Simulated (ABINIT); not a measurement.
# Beyond one shot: KMgF3 (Pm-3m), part 3 of 3

Wanted: G0W0 and self-consistent gaps of KMgF3 (Pm-3m), with the cost of the cycles.

ABINIT 10.8.3; PBE and many-body steps on it, plane waves. Known limits of the many-body steps: not at the basis limit; coarse k mesh.

So far. Step 11 (QSGW, cycle 3): Against the cycle before, the gap moves by +0.038 eV.

## 13. Screening, 2×2×2 mesh, 46 bands, screening to 87.1 eV

This step: RPA screening on PBE from quasiparticle energies and orbitals, plane waves, norm-conserving pseudopotentials.

The input, run.abi:

```
acell 3*1.0 Angstrom
rprim 
  3.985900000000 0.000000000000 0.000000000000
  0.000000000000 3.985900000000 0.000000000000
  0.000000000000 0.000000000000 3.985900000000
ntypat 3
znucl 19 12 9
natom 5
typat 1 2 3 3 3
xred 
  0.500000000000 0.500000000000 0.500000000000
  0.000000000000 0.000000000000 0.000000000000
  0.500000000000 0.000000000000 0.000000000000
  0.000000000000 0.500000000000 0.000000000000
  0.000000000000 0.000000000000 0.500000000000
pp_dirpath "pseudos"
pseudos "K.upf, Mg.upf, F.upf"
ecut 38
ngkpt 2 2 2
nshiftk 1
shiftk 0 0 0
kptopt 1
chksymbreak 0
istwfk *1
occopt 1
irdwfk 1
optdriver 3
nband 46
ecuteps 3.2
inclvkb 2
awtr 1
symchi 1
irdqps 1
gwcalctyp 28
nqptdm 3
qptdm 
  0.5000000000 0.0000000000 0.0000000000
  0.5000000000 0.5000000000 0.0000000000
  0.5000000000 0.5000000000 0.5000000000
indata_prefix "in"
outdata_prefix "out"
tmpdata_prefix "tmp"
```

The input, mrgscr.stdin:

```
2
merged
q0_SCR
out_SCR
1
```

The run is started by

```
$ OMP_NUM_THREADS=1 mpirun -n 4 abinit run.abi > log; mrgscr < mrgscr.stdin
```

Numbers of over 12 decimals in the logs are rounded to 6 here.

Log:

```text
.Version 10.8.3 of ABINIT. v10.8.2 released Aug 2026.

 Symmetries : space group Pm -3 m (#221); Bravais cP (primitive cubic)
[... echo of the input left out ...]
== DATASET  1 ==================================================================
-   mpi_nproc: 4, omp_nthreads: 1 (-1 if OMP is not activated)

--- !DatasetInfo
iteration_state: {dtset: 1, }
dimensions: {natom: 5, nkpt: 4, mband: 46, nsppol: 1, nspinor: 1, nspden: 1, mpw: 4801, }
cutoff_energies: {ecut:  38.0, pawecutdg:  -1.0, }
[...]
q-point number  1        q = ( 0.500000, 0.000000, 0.000000) [r.l.u.]
--------------------------------------------------------------------------------
[... chi0 elements left out ...]
  Average fulfillment of the sum rule on Im[epsilon] for q-point    2 :     34.61  [%]

--------------------------------------------------------------------------------
  q-point number  2        q = ( 0.500000, 0.500000, 0.000000) [r.l.u.]
--------------------------------------------------------------------------------
[... chi0 elements left out ...]
  Average fulfillment of the sum rule on Im[epsilon] for q-point    3 :     31.64  [%]

 [... 1 further q-points ...]
```

It took 3.7 s on 4 MPI ranks of Arm Neoverse V1, shared host; peak memory 0.44 GiB; 14 s of CPU time.

Numbers from this step:

```yaml
plasma_frequency: 29.51 eV
plane_waves_in_the_screening_matrix: 123
```

This screening reads the quasiparticle levels of the cycle before.

## 14. QSGW, cycle 4

This step: QSGW on PBE, plane waves, norm-conserving pseudopotentials.

run.abi: that of step 13 with these lines changed.

```diff
@@ -26,12 +26,10 @@
 irdwfk 1
-optdriver 3
+optdriver 4
 nband 46
-ecuteps 3.2
-inclvkb 2
-awtr 1
-symchi 1
-irdqps 1
 gwcalctyp 28
-nqptdm 3
-qptdm 
+ecutsigx 38
+symsigma 0
+nkptgw 4
+kptgw 
+  0.0000000000 0.0000000000 0.0000000000
   0.5000000000 0.0000000000 0.0000000000
@@ -39,2 +37,11 @@
   0.5000000000 0.5000000000 0.5000000000
+bdgw 
+  12 26
+  12 26
+  12 26
+  12 26
+ecuteps 3.2
+irdscr 1
+ppmodel 1
+irdqps 1
 indata_prefix "in"
```

The run is started by

```
$ OMP_NUM_THREADS=1 mpirun -n 4 abinit run.abi > log
```

Log:

```text
.Version 10.8.3 of ABINIT. v10.8.2 released Aug 2026.

 Symmetries : space group Pm -3 m (#221); Bravais cP (primitive cubic)
[... echo of the input left out ...]
== DATASET  1 ==================================================================
-   mpi_nproc: 4, omp_nthreads: 1 (-1 if OMP is not activated)

--- !DatasetInfo
iteration_state: {dtset: 1, }
dimensions: {natom: 5, nkpt: 4, mband: 46, nsppol: 1, nspinor: 1, nspden: 1, mpw: 4801, }
cutoff_energies: {ecut:  38.0, pawecutdg:  -1.0, }
[...]
.  kptgw no:  2; Maximum DeltaE = (   0.001   0.000) for band index:  9
.  kptgw no:  3; Maximum DeltaE = (  -0.001   0.000) for band index:  6
.  kptgw no:  4; Maximum DeltaE = (  -0.001   0.000) for band index:  6

== END DATASET(S) ==============================================================
================================================================================

 -outvars: echo values of variables after computation  --------
           etotal      0.0000000000E+00
            nband          46
             nkpt           4
          spgroup         221
 [... the other variables as echoed above ...]

 Calculation completed.
```

The job ended after 9.6 s (4 MPI ranks; peak memory 0.99 GiB; 38 s of CPU time).

Numbers from this step:

| Quantity | Value |
| --- | --- |
| quasiparticle gap on the mesh | 12.94 eV |
| gap of the density functional on the mesh | 7.354 eV |
| k of the valence top | 0.5, 0.5, 0.5 |
| k of the conduction bottom | 0, 0, 0 |
| least direct quasiparticle gap on the computed points | 13.27 eV |

Against the cycle before, the gap moves by +0.002 eV.

## 15. The runs together

Times are wall times on 4 MPI ranks of Arm Neoverse V1, shared host, good to a factor of about two. A run's time includes the screening step that it read.

```
          run   mesh  bands  screening cutoff (eV)  DFT gap (eV)  gap on the mesh (eV)  direct (eV)  ε∞ used   time
         G0W0  2×2×2     46                   87.1         7.354                11.435       11.783     1.98  9.4 s
QSGW, cycle 1  2×2×2     46                   87.1         7.354                12.078       12.419     1.98   15 s
QSGW, cycle 2  2×2×2     46                   87.1         7.354                12.897       13.233     1.73   18 s
QSGW, cycle 3  2×2×2     46                   87.1         7.354                12.935       13.270     1.71   18 s
QSGW, cycle 4  2×2×2     46                   87.1         7.354                12.937       13.272     1.71   18 s
```

## 16. What came out

| Property | Result |
| --- | --- |
| G0W0 | 11.435 eV |
| QSGW, cycle 1 | 12.078 eV |
| QSGW, cycle 2 | 12.897 eV |
| QSGW, cycle 3 | 12.935 eV |
| QSGW, cycle 4 | 12.937 eV |
| known limits | not at the basis limit; coarse k mesh |

What this shows: Only the bands that the input lists are updated; the others, empty or deep, keep the functional's energies or take a rigid shift. QSGW ends at 12.94 eV, +1.50 eV from G0W0, after 4 cycles that took 63 s beside the first screening; the last moved the gap by 0.002 eV. Bands and cutoff are finite, so the gap is not at the basis limit. The miss can reach some tenths of an eV and take either sign; the mesh is an error of its own. The 2×2×2 mesh is coarse for this cell, which bears on the long-range parts of exchange and screening. This is the ideal cubic cell; many perovskites, halides above all, are cubic only on average, and local tilts or off-centring can widen the gap. In the updated screening the q = 0 part is built from Kohn-Sham bands under a rigid shift, the other q from the quasiparticle levels.

[Paths, hosts, dates, memory and timing lines, banners, echoed tables and standing remarks are left out of the program output.]

[Logs are printed without paths, hosts, clocks, repeated set-up lines and the standing remarks that a program may print on its own settings, such as how far it seeks lower states.]

[Runs of the session that timed out or met a known fault of the program may be left out.]

[Hosts, paths, dates, database ids (printed as entryN), source tags and the programs' standing remarks are cut or masked in the printed files.]

[G0W0 gaps are taken among the corrected bands and points alone; a level outside them can change the order at an edge.]

[Where the unnamed code stands beside ABINIT at settings called matched, ABINIT's density can come from a denser mesh and the files from another edition; pairs whose starting gaps differed by over 0.03 eV were left out, so agreement reads better than it is.]
